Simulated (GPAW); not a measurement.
# Si K-edge XANES of SiS2 (I-42d), part 2 of 2

Aim: the near-edge shape at the Si K edge of SiS2 (I-42d), and what the core hole does to it.

GPAW 26.7.0; X-ray absorption from dipole matrix elements to empty bands, plane-wave PAW LDA.

So far. Step 2 (The field without a hole): The mesh shows a gap of 2.81 eV, so the hole is first treated in a charged cell, without the excited electron. Step 3 (Spectrum without a core hole, Si atom 5): Main maxima below 24 eV (height): 3.0 eV (2.06), 11.0 eV (0.96) and 20.9 eV (0.91). A K edge sees empty p states on the absorber.

## 5. Spectrum with FCH, Si atom 5

The holes are 7.7 Å apart. In GPAW the data set carries the hole's charge, so charge=0 means a charged cell and charge=-1 a neutral one. The excited electron is left out and a uniform background balances the charge. After the field has converged, empty bands are computed with the density fixed and the dipole matrix elements are summed.

Input file xas.py:

```python
import numpy as np
from ase import Atoms
from ase.parallel import parprint, paropen
from gpaw import GPAW, PW, FermiDirac, Mixer, MixerDif, setup_paths
from gpaw.test import gen
setup_paths.insert(0, '.')
gen('Si', name='fch1s', xcname='LDA', corehole=(1, 0, 1), write_xml=True)
from gpaw.mpi import world
world.barrier()

atoms = Atoms('S16Si8',
    cell=[[5.42, -5.42, 0],
     [5.42, 5.42, 0],
     [0, 0, 8.718]],
    scaled_positions=[[0.2614, 0.4886, 0.875],
     [0.7614, 0.4886, 0.375],
     [0.7614, 0.9886, 0.875],
     [0.2614, 0.9886, 0.375],
     [0.0114, 0.2614, 0.625],
     [0.5114, 0.2614, 0.125],
     [0.5114, 0.7614, 0.625],
     [0.0114, 0.7614, 0.125],
     [0.7386, 0.0114, 0.375],
     [0.2386, 0.0114, 0.875],
     [0.2386, 0.5114, 0.375],
     [0.7386, 0.5114, 0.875],
     [0.9886, 0.2386, 0.125],
     [0.4886, 0.2386, 0.625],
     [0.4886, 0.7386, 0.125],
     [0.9886, 0.7386, 0.625],
     [0.75, 0.25, 0.25],
     [0.25, 0.25, 0.75],
     [0.25, 0.75, 0.25],
     [0.75, 0.75, 0.75],
     [0, 0, 0],
     [0.5, 0, 0.5],
     [0.5, 0.5, 0],
     [0, 0.5, 0.5]],
    pbc=True)
atoms.calc = calc = GPAW(legacy_gpaw=True, mode=PW(430), xc='LDA', setups={16: 'fch1s'},
    kpts={'size': (2, 2, 2), 'gamma': True}, occupations=FermiDirac(0.02),
    charge=0, mixer=Mixer(0.1, 5, 50), maxiter=150,
    convergence={'density': 0.0001}, txt='scf.txt')
energy = atoms.get_potential_energy() + calc.get_reference_energy()
ef = calc.get_fermi_level()
out = dict(energy=energy, fermi=ef, forces=atoms.get_forces().tolist())
parprint(f'all-electron energy {energy:.4f} eV, Fermi level {ef:.4f} eV')
ev = np.array([[calc.get_eigenvalues(k, s) for k in range(len(calc.get_ibz_k_points()))] for s in range(calc.get_number_of_spins())])
out['homo'], out['lumo'], out['counts'] = ev[ev < ef].max(), ev[ev > ef].min(), sorted(set((ev < ef).sum((0, 2)).tolist()))
out['filled'] = (ev[:, 0] < ef).sum(1).tolist()

from ase.units import Ha
from gpaw.xas import dipole_matrix_elements
nb = int(calc.get_number_of_electrons() / 2) + 306
top, nb = nb, nb + 8 + nb // 12
nscf = calc.fixed_density(kpts={'size': (2, 2, 2), 'gamma': True}, nbands=nb,
    convergence={'bands': top, 'eigenstates': 1e-5}, maxiter=60, txt='nscf.txt')
cell = atoms.cell.array
ops = [cell.T @ U.T @ np.linalg.inv(cell.T) for U in nscf.wfs.kd.symmetry.op_scc]
filled = [64]  # bands filled in the ground state, by spin
E = np.arange(-6, 34, 0.1)
fwhm = np.interp(E, [4, 25], [0.9, 3.5])
Y, X, zero, highest = 0, 0, 1e9, 1e9
for spin in range(nscf.get_number_of_spins()):
    wfs = nscf.wfs
    A = dipole_matrix_elements(wfs.setups[16])
    eps = np.zeros((wfs.kd.nibzkpts, nb))
    d = np.zeros((3, A.shape[1], wfs.kd.nibzkpts, nb), complex)
    for kpt in wfs.kpt_u:
        if kpt.s == spin and 16 in kpt.P_ani:
            eps[kpt.k] = kpt.eps_n * Ha
            d[:, :, kpt.k] = (kpt.weight * wfs.nspins / 2) ** 0.5 * np.inner(A, kpt.P_ani[16])
    world.sum(eps)
    world.sum(d)
    T = np.einsum('amkn,bmkn->abkn', d, d.conj()).real
    T = sum(np.einsum('ai,ijkn,bj->abkn', R, T, R) for R in ops) / len(ops)
    empty = np.ones_like(eps, bool) & (np.arange(nb) >= filled[spin])
    zero, highest = min(zero, eps[empty].min()), min(highest, eps[:, top - 1].min())
    lines = [(eps, T, empty)] if spin == 0 else lines + [(eps, T, empty)]
for eps, T, empty in lines:
    f = np.einsum('aakn->akn', T).reshape(3, -1)
    x = eps.ravel() - zero
    w = np.interp(x, E, fwhm) / 2.35482
    g = np.exp(-0.5 * ((E[:, None] - x) / w) ** 2) / (w * (2 * np.pi) ** 0.5)
    Y = Y + (f * empty.ravel()) @ g.T
    X = X + (f * ~empty.ravel()) @ g.T
out.update(E=E.round(2).tolist(), xas=Y.tolist(), xes=X.tolist(), zero=zero, valid=highest - zero, nk=len(eps), nb=nb)
for i in range(0, len(E), 10):
    parprint(f'{E[i]:7.2f}', *(f'{v:10.3e}' for v in Y[:, i]))
import json
with paropen('out.json', 'w') as f:
    json.dump(out, f)
```

Started as:

```
> OMP_NUM_THREADS=1 mpirun -n 4 gpaw python xas.py
```

Numbers of over 12 decimals in the logs are rounded to 6 here.

Log:

```text
Input parameters:
  convergence: {density: 0.0001}
  kpts: {gamma: True,
         size: (2, 2, 2)}
  maxiter: 150
  mixer: {backend: pulay,
          beta: 0.1,
          method: separate,
          nmaxold: 5,
          weight: 50}
  mode: {ecut: 430.0,
         name: pw}
  occupations: {fixmagmom: False,
                name: fermi-dirac,
                width: 0.02}
  setups: {16: fch1s}

Initialize ...

[... PAW data sets ...]

Reference energy: -234209.457082  # eV

Spin-paired calculation

[... convergence settings ...]
Symmetries present (total): 1
  [... symmetry matrices ...]

8 k-points: 2 x 2 x 2 Monkhorst-Pack grid + [1/4,1/4,1/4]
8 k-points in the irreducible part of the Brillouin zone
       k-points in crystal coordinates                weights
   0:     0.00000000    0.00000000    0.00000000          1/8
   1:     0.00000000    0.00000000    0.50000000          1/8
   2:     0.00000000    0.50000000    0.00000000          1/8
   3:     0.00000000    0.50000000    0.50000000          1/8
   4:     0.50000000    0.00000000    0.00000000          1/8
   5:     0.50000000    0.00000000    0.50000000          1/8
   6:     0.50000000    0.50000000    0.00000000          1/8
   7:     0.50000000    0.50000000    0.50000000          1/8

Wave functions: Plane wave expansion
  Cutoff energy: 430.000 eV
  Number of coefficients (min, max): 10302, 10409
  Pulay-stress correction: 0.000000 eV/Ang^3 (de/decut=0.000000)
  Using FFTW library
  Wavefunction extrapolation:
    Improved wavefunction reuse through dual PAW basis

Occupation numbers: Fermi-Dirac:
  width: 0.0200  # eV

Eigensolver
   Davidson(niter=2)

Densities:
  Coarse grid: 40*40*42 grid
  Fine grid: 80*80*84 grid
  Total Charge: 1.000000

Density mixing:
  Method: separate
  Backend: pulay
  Linear mixing parameter: 0.1
  old densities: 5
  Width of damping distribution: 1.1
  Damping of long wavelength oscillations: 50

[... Hamiltonian set-up ...]
Number of atoms: 24
Number of atomic orbitals: 96
Number of bands in calculation: 81
Number of valence electrons: 128
Bands to converge: occupied

... initialized

Initializing position-dependent things.

Density initialized from atomic densities
Creating initial wave functions:
  81 bands from LCAO basis set

                    S            S

            S   Si       S   Si
              S   Si       S
                  S         S   S
                    S
              Si      S Si
                         S
                 S        S
                     Si
         Si        S   Si
                       S

Atomic positions and initial magnetic moments

Positions:
   0 S      4.065000    1.231424    7.628250    ( 0.0000,  0.0000,  0.0000)
   1 S      6.775000   -1.478576    3.269250    ( 0.0000,  0.0000,  0.0000)
   2 S      9.485000    1.231424    7.628250    ( 0.0000,  0.0000,  0.0000)
   3 S      6.775000    3.941424    3.269250    ( 0.0000,  0.0000,  0.0000)
   4 S      1.478576    1.355000    5.448750    ( 0.0000,  0.0000,  0.0000)
   5 S      4.188576   -1.355000    1.089750    ( 0.0000,  0.0000,  0.0000)
   6 S      6.898576    1.355000    5.448750    ( 0.0000,  0.0000,  0.0000)
[...]
21 Si     2.710000   -2.710000    4.359000    ( 0.0000,  0.0000,  0.0000)
  22 Si     5.420000    0.000000    0.000000    ( 0.0000,  0.0000,  0.0000)
  23 Si     2.710000    2.710000    4.359000    ( 0.0000,  0.0000,  0.0000)

Unit cell:
           periodic     x           y           z      points  spacing
  1. axis:    yes    5.420000   -5.420000    0.000000    40     0.1916
  2. axis:    yes    5.420000    5.420000    0.000000    40     0.1916
  3. axis:    yes    0.000000    0.000000    8.718000    42     0.2076

  Lengths:   7.665038   7.665038   8.718000
  Angles:   90.000000  90.000000  90.000000

Effective grid spacing dv^(1/3) = 0.1968

iter:   1  -155.290248
iter:   2  -152.649220   -1.15  -0.93
iter:   3  -150.619718   -1.56  -1.00
iter:   4  -150.135729   -2.20  -1.15
iter:   5  -150.093152   -2.24  -1.38
iter:   6  -150.039495   -2.99  -1.81
iter:   7  -150.017084   -3.51  -2.15
iter:   8  -150.013619c  -3.76  -2.49
iter:   9  -150.011754c  -4.52  -2.77
iter:  10  -150.011650c  -5.71  -2.98
iter:  11  -150.011514c  -5.46  -3.06
iter:  12  -150.011524c  -5.67  -3.43
iter:  13  -150.011479c  -6.30  -3.55
iter:  14  -150.011475c  -6.66  -3.73
iter:  15  -150.011469c  -6.90  -3.94
iter:  16  -150.011468c  -8.07c -4.34c

Converged after 16 iterations.

Dipole moment: (0.000000, -0.205072, -0.439609) |e|*Ang

Energy contributions relative to reference atoms: (reference = -234209.457082)

Kinetic:       +124.880729
Potential:     -132.718750
External:        +0.000000
XC:            -142.311850
Entropy (-ST):   -0.000000
Local:           +0.138402
SIC:             +0.000000
--------------------------
Free energy:   -150.011468
Extrapolated:  -150.011468

Showing only first 2 kpts
 Kpt  Band  Eigenvalues  Occupancy
  0    62      3.10048    2.00000
  0    63      3.13474    2.00000
  0    64      5.23586    0.00000
  0    65      5.65309    0.00000

  1    62      2.77995    2.00000
  1    63      2.77995    2.00000
  1    64      5.49509    0.00000
[...]
Fermi level: 3.67108

Gap: 2.052 eV
Transition (v -> c):
  (s=0, k=6, n=63, [0.50, 0.50, 0.00]) -> (s=0, k=0, n=64, [0.00, 0.00, 0.00])
Direct/indirect transitions are different
Direct gap: 2.101 eV
Transition at: (s=0, k=0, n=63, [0.00, 0.00, 0.00])

Forces in eV/Ang:
  0 S    -0.05463    0.02113    0.20500
  1 S    -0.83232    0.03524   -0.65619
  2 S     0.11227    0.18480    0.05449
  3 S     0.09894    0.06951    0.00133
  4 S    -0.18480    0.11227   -0.05449
  5 S    -0.03524   -0.83232    0.65619
  6 S    -0.02113   -0.05463   -0.20500
[...]
21 Si   -0.45135    0.63401    0.38106
 22 Si    0.63401    0.45135   -0.38106
 23 Si    0.45135   -0.63401    0.38106
Scalar-relativistic atomic LDA calculation for Si (Silicon, Z=14)
Core hole in 1s state (1s occupation: 1.0)
450 radial gridpoints.
|------------------------------------------------|
|------------------------------------------------|
[... the atom generator's iteration count ...]

Energy contributions:
-------------------------
Kinetic:     +220.780583
XC:           -16.024777
Potential:   -425.439960
-------------------------
Total:       -220.684154

state      eigenvalue         ekin         rmax
-----------------------------------------------
1s^1.0 :   -70.908741    95.421565        0.072
2s^2.0 :    -6.456485    14.802915        0.434
2p^6.0 :    -4.992185    14.606350        0.356
3s^2.0 :    -0.832237     2.282916        1.576
3p^2.0 :    -0.531202     1.774628        1.742
-----------------------------------------------
(units: Bohr and Hartree)

Generating PAW setup
Kinetic energy of the core from tauc = 213.098295270902
Cutoffs:
rc(s)=2.000
rc(p)=2.000
rc(d)=2.000
rc(vbar)=1.800
rc(comp)=2.000
rc(nct)=2.000

Kinetic energy of the core states: 212.665494
Charge: 1.0
Core electrons: 9.0
Valence electrons: 4.0
Pseudo-core charge: 0.076274
Shape function alpha=2.500
Pseudo-electron charge 4.459138
state    eigenvalue         norm
--------------------------------
3s(2) :    -0.832237     1.189334
*s    :     0.167763
3p(2) :    -0.531202     1.002098
*p    :     0.468798
*d    :     0.000000
--------------------------------

Diagonalizing with gridspacing h=0.050

state   all-electron     PAW
-------------------------------
3s:      -0.832237    -0.832487
3p:      -0.531202    -0.531501
*d:                   -0.147046
*f:                   -0.019078
-------------------------------
all-electron energy -234359.4686 eV, Fermi level 3.6711 eV
[...]
31.00  3.132e-06  3.132e-06  4.683e-06
  32.00  3.036e-06  3.034e-06  4.598e-06
  33.00  2.912e-06  2.901e-06  4.196e-06
```

The job ended after 8.5 min (4 MPI ranks of Arm Neoverse V1, shared host; peak memory 0.81 GiB; 34 min of CPU time).

The Si K spectrum, Si atom 5, full core hole (charged cell) (energy from the lowest empty level; intensity scaled to a mean of 1 over the first 20 eV; polarised curves are means over the symmetry-equivalent atoms):

```
E (eV)  isotropic  ε ⊥ c  ε ∥ c
  -2.0       0.00   0.00   0.00
  -1.4       0.00   0.00   0.00
  -0.8       0.00   0.00   0.01
  -0.2       0.12   0.04   0.28
   0.4       1.55   1.28   2.10
   1.0       4.63   4.53   4.83
   1.6       2.60   2.33   3.14
   2.2       1.66   1.66   1.67
   2.8       1.33   1.42   1.16
   3.4       1.26   1.23   1.32
   4.0       0.95   1.04   0.77
   4.6       0.77   1.04   0.24
   5.2       0.58   0.75   0.25
   5.8       0.50   0.59   0.32
   6.4       0.51   0.60   0.32
   7.0       0.62   0.71   0.43
   7.6       0.79   0.87   0.62
   8.2       0.83   0.91   0.68
   8.8       0.74   0.76   0.69
   9.4       0.72   0.71   0.73
  10.0       0.81   0.76   0.93
  10.6       0.90   0.78   1.13
  11.2       0.89   0.80   1.07
  11.8       0.84   0.79   0.94
  12.4       0.78   0.72   0.90
  13.0       0.73   0.67   0.85
  13.6       0.71   0.68   0.76
  14.2       0.72   0.74   0.68
  14.8       0.74   0.79   0.65
  15.4       0.75   0.79   0.66
  16.0       0.75   0.78   0.69
  16.6       0.75   0.77   0.71
  17.2       0.75   0.76   0.72
  17.8       0.74   0.75   0.71
  18.4       0.74   0.76   0.70
  19.0       0.74   0.77   0.70
  19.6       0.75   0.77   0.72
  20.2       0.74   0.75   0.73
  20.8       0.73   0.72   0.74
  21.4       0.70   0.70   0.72
  22.0       0.67   0.67   0.68
  22.6       0.65   0.67   0.63
  23.2       0.64   0.67   0.59
  23.8       0.64   0.69   0.56
  24.4       0.65   0.70   0.53
  25.0       0.65   0.71   0.51
  25.6       0.64   0.71   0.50
  26.2       0.62   0.68   0.49
  26.8       0.59   0.64   0.49
  27.4       0.56   0.59   0.50
  28.0       0.54   0.54   0.52
  28.6       0.52   0.51   0.55
  29.2       0.53   0.49   0.60
  29.8       0.54   0.48   0.65
  30.4       0.55   0.48   0.69
```

Main maxima below 24 eV (height): 1.0 eV (4.63), 8.0 eV (0.84) and 10.8 eV (0.90). 

The hole costs E(hole) − E(ground) = 1840.87 eV, and the lowest empty level of the hole cell on the spectrum's mesh lies at 5.24 eV, which puts the zero at 1846.11 eV. One term is added: -14.86 eV, since the hole is spin-paired here and a spin-polarised one costs that much less in the free atom (computed apart). The photon energy is then 1831.25 eV. The tabulated edge of the element is 1839 eV. The functional and the charged cell's background leave an error in such absolute values: in the free atom LDA prices this hole 7.8 eV below PBE (computed apart), and PBE is itself good to a few eV.

## 6. Spectrum with XCH, Si atom 5

The holes are 7.7 Å apart. In GPAW the data set carries the hole's charge, so charge=0 means a charged cell and charge=-1 a neutral one. The excited electron is kept in the cell, where it fills the lowest empty states and screens the hole. After the field has converged, empty bands are computed with the density fixed and the dipole matrix elements are summed.

Changed against the first core-hole run: core hole to XCH, with the smearing that suits a partly filled band.

Changes to xas.py since step 5:

```diff
@@ -40,4 +40,4 @@
 atoms.calc = calc = GPAW(legacy_gpaw=True, mode=PW(430), xc='LDA', setups={16: 'fch1s'},
-    kpts={'size': (2, 2, 2), 'gamma': True}, occupations=FermiDirac(0.02),
-    charge=0, mixer=Mixer(0.1, 5, 50), maxiter=150,
+    kpts={'size': (2, 2, 2), 'gamma': True}, occupations=FermiDirac(0.04),
+    charge=-1, mixer=Mixer(0.1, 5, 50), maxiter=150,
     convergence={'density': 0.0001}, txt='scf.txt')
```

Log:

```text
Input parameters:
  charge: -1
  convergence: {density: 0.0001}
  kpts: {gamma: True,
         size: (2, 2, 2)}
  maxiter: 150
  mixer: {backend: pulay,
          beta: 0.1,
          method: separate,
          nmaxold: 5,
          weight: 50}
  mode: {ecut: 430.0,
         name: pw}
  occupations: {fixmagmom: False,
                name: fermi-dirac,
                width: 0.04}
  setups: {16: fch1s}

Initialize ...
[...]
*p    :     0.468798
*d    :     0.000000
--------------------------------

Diagonalizing with gridspacing h=0.050

state   all-electron     PAW
-------------------------------
3s:      -0.832237    -0.832487
3p:      -0.531202    -0.531501
*d:                   -0.147046
*f:                   -0.019078
-------------------------------
all-electron energy -234353.9081 eV, Fermi level 5.7887 eV
[...]
32.00  3.038e-06  3.034e-06  4.555e-06
  33.00  2.900e-06  2.886e-06  4.114e-06
[key lines of the parts left out:]
Converged after 17 iterations.
Dipole moment: (-0.000001, -0.029128, -0.078760) |e|*Ang
Free energy:   -144.470021
Fermi level: 5.78869
```

It took 8.7 min on 4 MPI ranks; peak memory 0.81 GiB.

```
E (eV)  first run  this run
  -2.0       0.00      0.00
  -1.0       0.00      0.00
   0.0       0.31      0.37
   1.0       4.63      3.66
   2.0       1.77      2.15
   3.0       1.29      1.49
   4.0       0.95      0.96
   5.0       0.65      0.62
   6.0       0.50      0.52
   7.0       0.62      0.70
   8.0       0.84      0.82
   9.0       0.72      0.71
  10.0       0.81      0.88
  11.0       0.90      0.91
  12.0       0.82      0.80
  13.0       0.73      0.71
  14.0       0.71      0.73
  15.0       0.74      0.75
  16.0       0.75      0.76
  17.0       0.75      0.76
  18.0       0.74      0.75
  19.0       0.74      0.76
  20.0       0.75      0.75
  21.0       0.72      0.72
  22.0       0.67      0.67
  23.0       0.65      0.65
  24.0       0.64      0.65
  25.0       0.65      0.66
  26.0       0.63      0.63
  27.0       0.58      0.59
  28.0       0.54      0.55
  29.0       0.52      0.54
  30.0       0.54      0.56
```

Against the first run the r.m.s. difference is 14 %. The highest intensity below 16 eV goes from 1.0 eV (4.63) to 1.0 eV (3.66).

The photon energy of the zero moves by +0.32 eV.

## 7. What the core hole does

Both curves are counted from their own zero, so only the shift of weight within the empty states shows.

```
E (eV)  no hole   FCH
  -2.0     0.00  0.00
  -1.0     0.00  0.00
   0.0     0.12  0.31
   1.0     1.05  4.63
   2.0     1.75  1.77
   3.0     2.06  1.29
   4.0     1.49  0.95
   5.0     0.95  0.65
   6.0     0.67  0.50
   7.0     0.81  0.62
   8.0     0.84  0.84
   9.0     0.87  0.72
  10.0     0.88  0.81
  11.0     0.96  0.90
  12.0     0.93  0.82
  13.0     0.91  0.73
  14.0     0.89  0.71
  15.0     0.86  0.74
  16.0     0.87  0.75
  17.0     0.88  0.75
  18.0     0.88  0.74
  19.0     0.88  0.74
  20.0     0.90  0.75
  21.0     0.91  0.72
  22.0     0.88  0.67
  23.0     0.83  0.65
  24.0     0.79  0.64
  25.0     0.77  0.65
  26.0     0.76  0.63
  27.0     0.75  0.58
  28.0     0.73  0.54
  29.0     0.72  0.52
  30.0     0.72  0.54
```

With each curve scaled to its own mean, the area from −2 to 6 eV with the hole is 9.5 against 7.8, and the centre of weight from −1 to 20 eV moves by -1.3 eV: the hole pulls the absorber's empty states down.

## 8. Summary of results

| Item | Value |
| --- | --- |
| absorber and edge | Si K, atom 5 of the ground-state input (counted from 1) |
| surroundings | 4 S at 2.13 Å (distorted tetrahedral, site symmetry -4) |
| highest intensity below 16 eV | 1.0 eV above the zero, height 4.63 |
| photon energy of the zero, with the added terms | 1831.2 eV (raw 1846.1 eV; LDA puts this hole about 8 eV below PBE, itself good to a few eV) |

What this shows: The Si K edge of atom 5, with 4 S at 2.13 Å (distorted tetrahedral, site symmetry -4), has its highest intensity of the first 16 eV at 1.0 eV above the zero, near 1832 eV in photon energy (LDA puts this hole about 8 eV below PBE, itself good to a few eV), 4.6 times the mean level of the first 20 eV (Gaussian full width 0.9 eV up to 4 eV, rising linearly to 3.5 eV at 25 eV). With each curve scaled to its own mean, the area from −2 to 6 eV with the hole is 9.5 against 7.8, and the centre of weight from −1 to 20 eV moves by -1.3 eV: the hole pulls the absorber's empty states down. Changing the core hole to XCH alters the shape by 14 % r.m.s., a modest effect on the whole. At the Si K edge of atom 5 polarisation matters most near 1.5 eV, where the curves differ by 0.8 on this scale. The mesh is coarse (0.41 Å⁻¹ between points), so small maxima may be mesh ripples. The structure is a published determination, not relaxed.

[Banner, clock and machine lines of the logs are left out without a mark of their own.]

[Logs are printed without paths, hosts, clocks, repeated set-up lines and the standing remarks that a program may print on its own settings, such as how far it seeks lower states.]

[Hosts, paths, dates, database ids (printed as entryN), source tags and the programs' standing remarks are cut or masked in the printed files.]

[Lists of maxima count a maximum above −3 eV only where it reaches 4 % of the highest in the window and stands out from its surroundings by 2 % of it (1.5 % where it reaches 55 %); shoulders and weaker maxima are passed over, and of the rest the first, up to two pre-edge ones and the few strongest are named.]
